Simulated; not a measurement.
# Tl_Mg (+1) in a 72-atom cell of MgF2 (P4_2/mnm), part 2 of 2

How does the lattice of MgF2 (P4_2/mnm) respond to Tl_Mg at charge +1, and which states lie at the filling edge? The model is a cell of 72 host atoms with 1 Mg taken out and 1 Tl put in.

Plane-wave PAW DFT, PBEsol; relaxation and single points of a defect supercell at fixed charge in a uniform background.

So far: The starting structure; Relaxation, PBEsol.

## Step 3: Levels and charges at this geometry

Level of this step: plane-wave PAW DFT, PBEsol; single point of a charged defect supercell on the structure relaxed with PBEsol; PAW set soft_1.

Defect states can disperse in a cell of this size, so the energy is taken again at a 2×2×2 shifted mesh, on the relaxed structure. This run also reports how far each state near the gap is spread, and the spin density at the nuclei.

The sampling is now a 2×2×2 shifted mesh.

Contents of qp1_M2.point/input.yaml:

```yaml
crystal:
  checkpoint: "../qp1_M2.relax.run"
  host: checkpoint
total_charge: 1
basis:
  ecutwfc: 420
  xc_grid: 2
hamiltonian:
  xc: pbesol
  pseudopotentials: { kind: paw, paw: { folder: soft_1 }, xc_functional: pbe }
kpoints:
  mp_grid: { grid: [2, 2, 2], shift: [0.5, 0.5, 0.5] }
magnetization:
  spin_polarized: true
  initial_magnetization: 2
  spin_locking: { lock_magnetization: hard }
scf:
  occupations: { method: fermi_dirac, width: 0.01 }
  max_iter: 100
output:
  forces: true
  eigenvalues: true
  charged_corrections:
    epsilon: [2.03, 2.03, 2.06]
    static_epsilon: [5.73, 5.73, 4.84]
    defect_position: [0.5, 0.5, 0.666667]
  eigenstates: { localisation: true }
  populations: true
  efg: {}
  band_densities: [{ bands: [v1, v1] }, { bands: [c1, c1] }]
  write_density: true
  write_potential: true
  volumetric_format: npy
  elf: true
checkpoint:
  read: "../qp1_M2.relax.run"
  write: "../qp1_M2.point.run"
  compress: false
  write_wavefunctions: false
  write_every: 100000
```

The run is started by

```
$ dft run input.yaml --threads 4 --pin off --max-ram 15073MiB --backend cpu --events-out ev --progress --plain --runs-dir out
```

Numbers of over 12 decimals in the logs are rounded to 6 here.

The program printed:

```text
[...]
crystal.checkpoint: the structure is that of <dir>, a `relax` run, at its step 5: its result, under pbesol at a charge of 1 e; 72 atoms read, 0 with a starting moment; crystal.structure_sha256 for this input is
Tl: output.efg is read without spin–orbit coupling, which moves field gradients at and beside such atoms by some per cent and up to a factor of two; PAW files take it under magnetization.noncollinear and magnetization.spin_orbit
[...]
Crystal: 72 atoms, lattice volume = 791.292 Å³
Basis set: ecut = 420 eV, 15483 PW (Γ), exchange–correlation on 128×128×128 points (8 copies of the dense FFT grid, shifted against one another)
Bands: 362, of which v1, the nominal top of the filled ones, is band 289 counted from 1 (288 counted from 0)
Symmetry: 1 space group operations
[...]
k-points: 4 of 8 (time reversal used)
[...]
Stability of the state it starts from, as read at its close in the collinear treatment: not read negative (Ritz values of 1 − χ₀K, real part plus size of imaginary part, from 1.0 to 1.1, by its mixing steps under no symmetry); [...]
Starting moments: Σ|m| = 2 μB on 72 of 72 sites; this step starts from the density that it was given
[...]
iter 1 solved again at ethr=1.41e-6 eV; its pass at ethr=3.10e-3 eV (dr2=8.15e-3 eV) is discarded
[...]
SCF iter  11: F=-93811.658412 eV  HF=-93811.658412 eV  |F-HF|=5.68e-10  |Δ(HF+E_count)|=   6.45e-9  Δρ=4.72e-7 (↑3.63e-7 ↓4.72e-7)  dr2=2.49e-9  dr2_m=1.93e-10  M=2.000 μB ∫|m|=2.132 μB  ethr=2.02e-12  ⟨swp⟩=6.0  Hψ=13008  notcnv=0
SCF 1 converged in 11 iterations: F = -93811.658412 eV  dr2 = 2.49e-9
[...]
SCF converged after 11 iterations
[...]
Magnetization: 2.0000 μB (290.0000 up, 288.0000 down)
Absolute magnetization: 2.0976 μB (∫|ρ↑−ρ↓|, with the PAW one-centre terms)
[...]
Per-site moments (μB) at R_I (Å): [(-0.000242664, 0.819881), (-0.000178772, 0.812029), (0.029962, 0.820123), [... 69 left out ...]
Free energy (F): -93811.658412 eV
[...]
Internal energy: -93811.658072 eV  (E = F + TS)
E sigma→0 (E₀):  -93811.658242 eV
Entropy (-TS):   -0.000340 eV (-0.005 meV/atom)
Fermi energy:    4.046069 (↑ 7.931745, ↓ 2.304350) eV
[...]
--- Forces (eV/Å), atoms counted from 1 ---
  atom   1  Mg     0.00480268     0.00183168     0.00018932
  atom   2  Mg    -0.00029204    -0.00718282     0.00274462
  [... 12 atoms left out ...]
  atom  15  F     -0.00249071    -0.00574285     0.00453533
  [... 12 atoms left out ...]
  atom  28  F     -0.02549841    -0.01511009     0.00472193
  [... 5 atoms left out ...]
  atom  34  F      0.01317414     0.02353649    -0.00188135
  [... 13 atoms left out ...]
  atom  48  F     -0.01536021    -0.02304953    -0.00254224
  [... 4 atoms left out ...]
  atom  53  F      0.00181029    -0.00092022    -0.00212088
  atom  54  F      0.02236579     0.01630348     0.00294557
  [... 1 atom left out ...]
  atom  56  Mg    -0.00082586     0.00150685    -0.00799545
  [... 5 atoms left out ...]
  atom  62  Mg    -0.00182558     0.00524509     0.00509295
  [... 5 atoms left out ...]
  atom  68  Tl    -0.00012935    -0.00404380     0.00242128
  [... 2 atoms left out ...]
  atom  71  F      0.01078578     0.00308453    -0.00490741
  [... 1 atom left out ...]
  max |Σ_I F_I| component: 1.78e-6 eV/Å
--- PAW observables at the nuclei: V_zz in 10²¹ V/m², potentials from the cell's mean, atoms counted from 1 ---
  [... 28 lines on atoms farther from the defect left out ...]
  atom  15  F  V_zz =    -5.409964   η = 0.5923   by run symmetry: allowed
            electrostatic potential = -735.828003 V   contact ρ = 3116.157512 e/Å³   contact ρ_s (e/Å³): all electrons +0.951568, valence +1.148393
  [... 24 lines on atoms farther from the defect left out ...]
  atom  28  F  V_zz =    -4.871929   η = 0.5215   by run symmetry: allowed
[...]
atom  34  F  V_zz =    -4.866313   η = 0.5216   by run symmetry: allowed
[...]
atom  48  F  V_zz =    -4.878975   η = 0.5000   by run symmetry: allowed
[...]
atom  53  F  V_zz =    -3.907188   η = 0.3900   by run symmetry: allowed
[...]
atom  54  F  V_zz =    -4.881348   η = 0.4967   by run symmetry: allowed
[...]
atom  56  Mg V_zz =    +0.568403   η = 0.8125   by run symmetry: allowed
[...]
atom  62  Mg V_zz =    +0.567673   η = 0.8245   by run symmetry: allowed
[...]
atom  68  Tl V_zz =   +13.542655   η = 0.4013   by run symmetry: allowed
[...]
atom  71  F  V_zz =    -5.411313   η = 0.5955   by run symmetry: allowed
[...]
F Makov-Payne    = n/a  (the rows are of the electrons' constant alone; dft place-levels tells what screens the charge)
[...]
--- Band table (eV; the first three rows and the last of 8) ---
[...]
[... further k-points left out ...]
--- Löwdin populations: 72 sites ---
  site symbol       q [e]    m [muB]
     0     Mg      8.3415    -0.0006
     1     Mg      8.3409    -0.0005
  [... 12 atoms left out ...]
    14      F      7.6380     0.0775
  [... 12 atoms left out ...]
    27      F      7.6415     0.0853
  [... 5 atoms left out ...]
    33      F      7.6415     0.0853
  [... 13 atoms left out ...]
    47      F      7.6400     0.0873
  [... 4 atoms left out ...]
    52      F      7.7564     0.0138
    53      F      7.6402     0.0870
  [... 1 atom left out ...]
    55     Mg      8.3343     0.0044
  [... 5 atoms left out ...]
    61     Mg      8.3343     0.0044
  [... 5 atoms left out ...]
    67     Tl     12.2273     0.5617
  [... 2 atoms left out ...]
    70      F      7.6378     0.0776
  [... 1 atom left out ...]
  spilling = 0.004044 (of n_electrons = 578.000000)
--- Band densities, each state counted as filled ---
  window                                       electrons  max residual (eV)  cut levels
  bands: [v1, v1]                    1.000000 + 1.000000             1.7e-6           0
  bands: [c1, c1]                    1.000000 + 1.000000             6.1e-5           0
```

Wall time 4.8 min (4 threads of Arm Neoverse V1, shared host); peak memory 5.4 GiB; 18 min of CPU time.

The column dr2 measures how far the density is from self-consistency, as an energy; F and HF (Harris–Foulkes) agree once it is small.

Under PBEsol at a 2×2×2 shifted mesh the largest force component on this structure is 0.03 eV/Å.

States next to the filling edge at the first k-point, on the run's own zero (eigenstates.tsv). The participation number counts the atoms that a state is spread over, of 72; bands count from 0.

| spin | band | energy (eV) | occupation | participation | largest share on | share |
| --- | --- | --- | --- | --- | --- | --- |
| down | 282 | 2.098 | 1.00 | 30.4 | F39 | 0.05 |
| down | 283 | 2.129 | 1.00 | 23.9 | F59 | 0.09 |
| down | 284 | 2.155 | 1.00 | 33.7 | F28 | 0.05 |
| down | 285 | 2.167 | 1.00 | 29.2 | F47 | 0.06 |
| down | 286 | 2.201 | 1.00 | 23.0 | F15 | 0.09 |
| down | 287 | 2.211 | 1.00 | 21.6 | F48 | 0.09 |
| down | 288 | 2.372 | 0.00 | 39.0 | F45 | 0.04 |
| down | 289 | 6.150 | 0.00 | 4.7 | Tl68 | 0.41 |
| down | 290 | 10.187 | 0.00 | 69.1 | F11 | 0.02 |
| down | 291 | 10.920 | 0.00 | 29.2 | Tl68 | 0.12 |
| down | 292 | 11.155 | 0.00 | 52.3 | Tl68 | 0.04 |
| up | 284 | 2.044 | 1.00 | 31.3 | F48 | 0.06 |
| up | 285 | 2.054 | 1.00 | 28.5 | F9 | 0.08 |
| up | 286 | 2.087 | 1.00 | 28.5 | F41 | 0.07 |
| up | 287 | 2.094 | 1.00 | 36.2 | F39 | 0.05 |
| up | 288 | 2.280 | 1.00 | 44.4 | F45 | 0.03 |
| up | 289 | 5.731 | 1.00 | 4.8 | Tl68 | 0.41 |
| up | 290 | 10.161 | 0.00 | 69.3 | Tl68 | 0.02 |
| up | 291 | 10.763 | 0.00 | 19.3 | Tl68 | 0.17 |
| up | 292 | 11.089 | 0.00 | 46.3 | Tl68 | 0.06 |
| up | 293 | 11.625 | 0.00 | 48.8 | F11 | 0.05 |
| up | 294 | 11.804 | 0.00 | 15.2 | Tl68 | 0.18 |

Under PBEsol at the first k-point of a 2×2×2 shifted mesh, the highest filled state is spin up, spread over 5 of 72 atoms, and the lowest empty one, 3.36 eV below it, is spin down, spread over 39 of 72 atoms.

Valence electrons by atom (Löwdin), nearest atoms first, with the excess over far atoms of the same element, which can also hold differences between inequivalent host sites (the log counts sites from 0):

| atom | distance from the centre (Å) | electrons | excess |
| --- | --- | --- | --- |
| Tl68 | 0.01 | 12.227 | - |
| F15 | 2.23 | 7.638 | -0.119 |
| F71 | 2.24 | 7.638 | -0.119 |
| F34 | 2.32 | 7.641 | -0.116 |
| F28 | 2.32 | 7.642 | -0.116 |
| F54 | 2.33 | 7.640 | -0.117 |
| F48 | 2.33 | 7.640 | -0.117 |
| Mg56 | 3.14 | 8.334 | -0.007 |

The largest moments in the atoms' spheres: Tl68 0.20, F48 0.09, F54 0.09, F34 0.09, F28 0.09, F71 0.08 μB.

Isotropic hyperfine couplings from the contact spin densities (Fermi contact term with core polarisation, no dipolar part), the largest:

| atom | isotope | distance from the centre (Å) | contact spin density (e/Å³) | A (MHz) |
| --- | --- | --- | --- | --- |
| Tl68 | 205Tl | 0.01 | 327 | 63596.6 |
| F71 | 19F | 2.24 | 0.953 | 297.2 |
| F15 | 19F | 2.23 | 0.952 | 296.6 |
| F48 | 19F | 2.33 | 0.689 | 214.9 |
| F54 | 19F | 2.33 | 0.688 | 214.5 |
| F28 | 19F | 2.32 | 0.669 | 208.5 |
| F34 | 19F | 2.32 | 0.668 | 208.4 |
| F69 | 19F | 4.65 | 0.0400 | 12.5 |
| F17 | 19F | 4.64 | 0.0400 | 12.5 |
| F65 | 19F | 3.66 | 0.0221 | 6.9 |

Spin density in the ab plane at fractional z = 0.667, through the centre, with atoms of Mg and F and Tl within 0.45 Å of it.

Values in e/Å³, 13 rows by 16 columns, each cell a mean:
```
 0.00  0.00  0.00  0.00  0.00  0.00  0.00  0.00  0.00  0.00  0.00  0.00  0.00  0.00  0.00  0.00
 0.00  0.00  0.00  0.00  0.00  0.02  0.01  0.00  0.00  0.00  0.00  0.00  0.00  0.03  0.01  0.00
 0.00  0.00  0.00  0.00  0.00  0.01  0.01  0.00  0.00  0.00  0.00  0.00  0.00  0.01  0.01  0.00
 0.00  0.00  0.01  0.00  0.00  0.00  0.00  0.00  0.00  0.00  0.04  0.06  0.01  0.00  0.00  0.00
 0.00  0.00  0.02  0.01  0.00  0.00  0.01  0.03  0.02  0.01  0.19  0.05  0.00  0.00  0.00  0.00
 0.00  0.00  0.00  0.00  0.00  0.01  0.04  0.04  0.03  0.04  0.01  0.00  0.00  0.00  0.00  0.00
 0.00  0.00  0.00  0.00  0.00  0.01  0.05 -0.01 -0.06  0.05  0.03  0.00  0.00  0.00  0.00  0.00
 0.00  0.00  0.00  0.00  0.00  0.02  0.02  0.05  0.05  0.05  0.02  0.00  0.00  0.01  0.00  0.00
 0.00  0.00  0.00  0.00  0.04  0.20  0.05  0.01  0.02  0.01  0.00  0.00  0.00  0.02  0.01  0.00
 0.00  0.00  0.00  0.00  0.02  0.02  0.00  0.00  0.00  0.00  0.00  0.00  0.00  0.00  0.00  0.00
 0.00  0.01  0.02  0.00  0.00  0.00  0.00  0.00  0.00  0.01  0.02  0.00  0.00  0.00  0.00  0.00
 0.00  0.00  0.02  0.01  0.00  0.00  0.00  0.00  0.00  0.00  0.01  0.01  0.00  0.00  0.00  0.00
 0.00  0.00  0.00  0.00  0.00  0.00  0.00  0.00  0.00  0.00  0.00  0.00  0.00  0.00  0.00  0.00
```
Columns run along a (9.3 Å), rows up along b (9.3 Å). Atoms in or near the plane, at fractional coordinates: Mg at (0.00, 0.00), F at (0.33, 0.33), F at (0.15, 0.15), Mg at (0.00, 0.50), F at (0.35, 0.85), F at (0.15, 0.65), Mg at (0.50, 0.00), F at (0.85, 0.35), F at (0.65, 0.16), Tl at (0.50, 0.50), F at (0.85, 0.85), F at (0.67, 0.67).

Electrostatic potential energy in the ab plane at fractional z = 0.667, through the centre, with atoms of Mg and F and Tl within 0.45 Å of it. With pseudopotentials it is smooth inside the atoms' cores, unlike the true potential.

Ten even steps from '_' (-45 eV) to '@' (11 eV), each cell a mean:
```
__..**%%@@@@@@@@@@@@%%==____..##%%@@@@@@@@@@@@%%==__
==**%%@@@@@@@@@@%%%%%%##++==**%%@@@@@@@@@@%%**####++
%%%%@@@@@@@@@@%%--::==%%%%%%%%@@@@@@@@@@%%--..--##%%
@@@@@@@@@@@@@@**..__::%%@@@@@@@@@@@@@@@@##::__::##@@
@@@@@@@@@@@@@@%%==::++@@@@@@@@@@@@@@@@@@@@++--++@@@@
@@@@@@@@@@@@@@@@%%%%@@@@@@@@@@@@@@%%%%@@@@@@@@@@@@@@
@@@@@@##++##@@@@@@@@@@@@@@@@@@@@++--==%%@@@@@@@@@@@@
@@@@##::..--%%@@@@@@@@@@@@@@@@%%::__..**@@@@@@@@@@@@
@@@@**..__--%%@@@@@@@@@@%%%%%%%%==::--##@@@@@@@@@@@@
##%%%%++==##@@@@@@@@%%##++==++%%%%##%%@@@@@@@@@@%%##
..--##%%@@@@@@@@@@@@##--....::++%%@@@@@@@@@@@@%%**..
____**%%@@@@@@@@@@@@**::......--##@@@@@@@@@@@@%%--__
__..**%%@@@@@@@@@@@@**::......==%%@@@@@@@@@@@@%%==__
==**%%@@@@@@@@@@@@@@%%++--::--**%%@@@@@@@@%%##%%##++
%%%%@@@@@@@@@@##====%%%%######%%@@@@@@@@##::::==%%%%
@@@@@@@@@@@@%%--__..++@@@@@@@@@@@@@@@@@@**..__--%%@@
@@@@@@@@@@@@%%==..::**@@@@@@@@@@@@@@@@@@%%==--**@@@@
@@@@@@@@@@@@@@%%**##@@@@@@@@@@@@@@@@@@@@@@%%%%@@@@@@
@@@@@@##**%%@@@@@@@@@@@@@@@@@@@@**++##@@@@@@@@@@@@@@
@@@@**::..++@@@@@@@@@@@@@@@@@@**....==%%@@@@@@@@@@@@
@@@@++..__==@@@@@@@@@@@@@@@@@@**....==@@@@@@@@@@@@@@
##%%##====##@@@@@@@@@@%%####%%%%++++%%@@@@@@@@@@%%##
..--##%%@@@@@@@@@@@@%%**....--##@@@@@@@@@@@@@@%%**::
____**%%@@@@@@@@@@@@%%--______**%%@@@@@@@@@@@@%%--__
```
Columns run along a (9.3 Å; values clipped at the 3rd and 97th percentile), rows up along b (9.3 Å). Atoms in or near the plane, at fractional coordinates: Mg at (0.00, 0.00), F at (0.33, 0.33), F at (0.15, 0.15), Mg at (0.00, 0.50), F at (0.35, 0.85), F at (0.15, 0.65), Mg at (0.50, 0.00), F at (0.85, 0.35), F at (0.65, 0.16), Tl at (0.50, 0.50), F at (0.85, 0.85), F at (0.67, 0.67).

ELF in the ab plane at fractional z = 0.667, through the centre, with atoms of Mg and F and Tl within 0.45 Å of it. It is the smooth field of the valence electrons, not physical close to the nuclei.

Values, 13 rows by 16 columns, each cell a mean:
```
0.24 0.07 0.02 0.02 0.25 0.48 0.31 0.20 0.23 0.07 0.02 0.02 0.27 0.55 0.38 0.20
0.03 0.02 0.02 0.11 0.66 0.71 0.76 0.36 0.03 0.02 0.02 0.08 0.64 0.70 0.76 0.41
0.02 0.05 0.12 0.10 0.51 0.74 0.75 0.37 0.02 0.08 0.23 0.16 0.37 0.72 0.74 0.36
0.09 0.55 0.72 0.56 0.16 0.24 0.21 0.05 0.06 0.54 0.75 0.70 0.28 0.15 0.15 0.03
0.17 0.75 0.66 0.76 0.34 0.03 0.08 0.19 0.18 0.45 0.71 0.75 0.44 0.02 0.02 0.02
0.19 0.31 0.65 0.55 0.13 0.07 0.30 0.29 0.23 0.26 0.32 0.38 0.11 0.02 0.02 0.15
0.25 0.12 0.06 0.04 0.04 0.11 0.31 0.12 0.05 0.31 0.20 0.03 0.08 0.18 0.09 0.27
0.11 0.03 0.02 0.10 0.53 0.59 0.31 0.28 0.32 0.32 0.11 0.09 0.57 0.75 0.65 0.18
0.02 0.02 0.02 0.26 0.75 0.66 0.69 0.18 0.13 0.07 0.03 0.14 0.69 0.67 0.77 0.40
0.03 0.25 0.37 0.18 0.45 0.69 0.54 0.10 0.05 0.31 0.48 0.26 0.25 0.57 0.49 0.13
0.23 0.74 0.71 0.68 0.16 0.08 0.04 0.01 0.22 0.74 0.69 0.73 0.25 0.04 0.02 0.01
0.15 0.66 0.73 0.72 0.20 0.02 0.02 0.04 0.13 0.60 0.75 0.71 0.22 0.02 0.02 0.04
0.24 0.16 0.34 0.23 0.03 0.02 0.04 0.25 0.25 0.15 0.26 0.19 0.03 0.02 0.03 0.26
```
Columns run along a (9.3 Å), rows up along b (9.3 Å). Atoms in or near the plane, at fractional coordinates: Mg at (0.00, 0.00), F at (0.33, 0.33), F at (0.15, 0.15), Mg at (0.00, 0.50), F at (0.35, 0.85), F at (0.15, 0.65), Mg at (0.50, 0.00), F at (0.85, 0.35), F at (0.65, 0.16), Tl at (0.50, 0.50), F at (0.85, 0.85), F at (0.67, 0.67).

From the caveats of place-levels on the PBEsol run of this state at a 2×2×2 shifted mesh, each cut to its opening words:

- charge +1 (2 μB): it parts from the run at its places by a charge that spreads by about 3.7 Å along one vector (1.6 Å or more is wide), by its potential at epsilon [2.03, 2.03, [...]
- charge +1 (2 μB): its alignment with the host at atomic sites is doubtful: the mean over the far sites moves by +0.0934 eV from their farther parts to their nearer, more than [...]
- charge +1 (2 μB): its displacements don't fall off away from the defect: farther atoms stand 0.013 Å off the host's places
- charge +1 (2 μB): its moments are held at its close (magnetization.spin_locking), by a field of 1.685 eV a Bohr magneton, and its energy and levels are of the state that this [...]

## Step 4: Outcome

```yaml
charge: +1
total_moment: 2.00 μB, locked in the input
energy_over_the_lowest_state_of_this_charge_uncorrected: 3.64 eV
energy_gained_in_the_first_finished_relaxation_of_this_state_as_set_up: 4.52 eV, from the randomly displaced start
largest_displacement_from_the_ideal_sites: 0.33 Å
neighbours_of_tl68: F 2.24, F 2.24, F 2.32, F 2.32, F 2.32, F 2.32 Å
correction_by_place_levels_image_charge_and_alignment_pbesol: 0.47 eV
move_of_tl68_off_its_site: 0.01 Å
highest_filled_state_at_the_first_k_point: spin up, spread over 5 of 72 atoms
lowest_empty_state_at_the_first_k_point: 3.36 eV below it, spin down, spread over 39 of 72 atoms
largest_moment_in_an_atom_s_sphere: 0.20 μB on Tl68
largest_contact_hyperfine_coupling: 63597 MHz (205Tl, Tl68)
```

At charge +1 the cell relaxes by 4.52 eV from its start (a figure that depends in part on that start) in its first finished relaxation; after the last one (PBEsol) atoms stand up to 0.33 Å from the ideal sites; at the first k-point the highest filled state is spread over 5 of 72 atoms and the lowest empty one lies 3.36 eV below it. place-levels (PBEsol) holds charge +1 at 0 μB (lowest) and 2 μB (3.45 eV over the lowest), and puts (+1/0) at 3.16 eV above the valence top, with a gap of 6.89 eV. Another run of this charge, with another spin or start, lies 3.64 eV lower under PBEsol at a 2×2×2 shifted mesh, so this is not the ground state. The energy fell by 4.522 eV from the randomly displaced start; against the sites as typed, F48 ends farthest off, by 0.33 Å, once the mean shift is taken out. Limits: PBEsol makes the gap too small and tends to spread out bound carriers; spin–orbit coupling, which can matter with heavy atoms, is left out.

[Logs are printed without paths, hosts, clocks, repeated set-up lines and the standing remarks that a program may print on its own settings, such as how far it seeks lower states.]

[Hosts, paths, dates, database ids (printed as entryN), source tags and the programs' standing remarks are cut or masked in the printed files.]

[A defect's name tells the site on which it was built; relaxed atoms can leave that site.]

[For some hosts the program warned that the k-mesh of the response run may be too coarse for force constants and the static dielectric constant; such warnings are not shown here.]
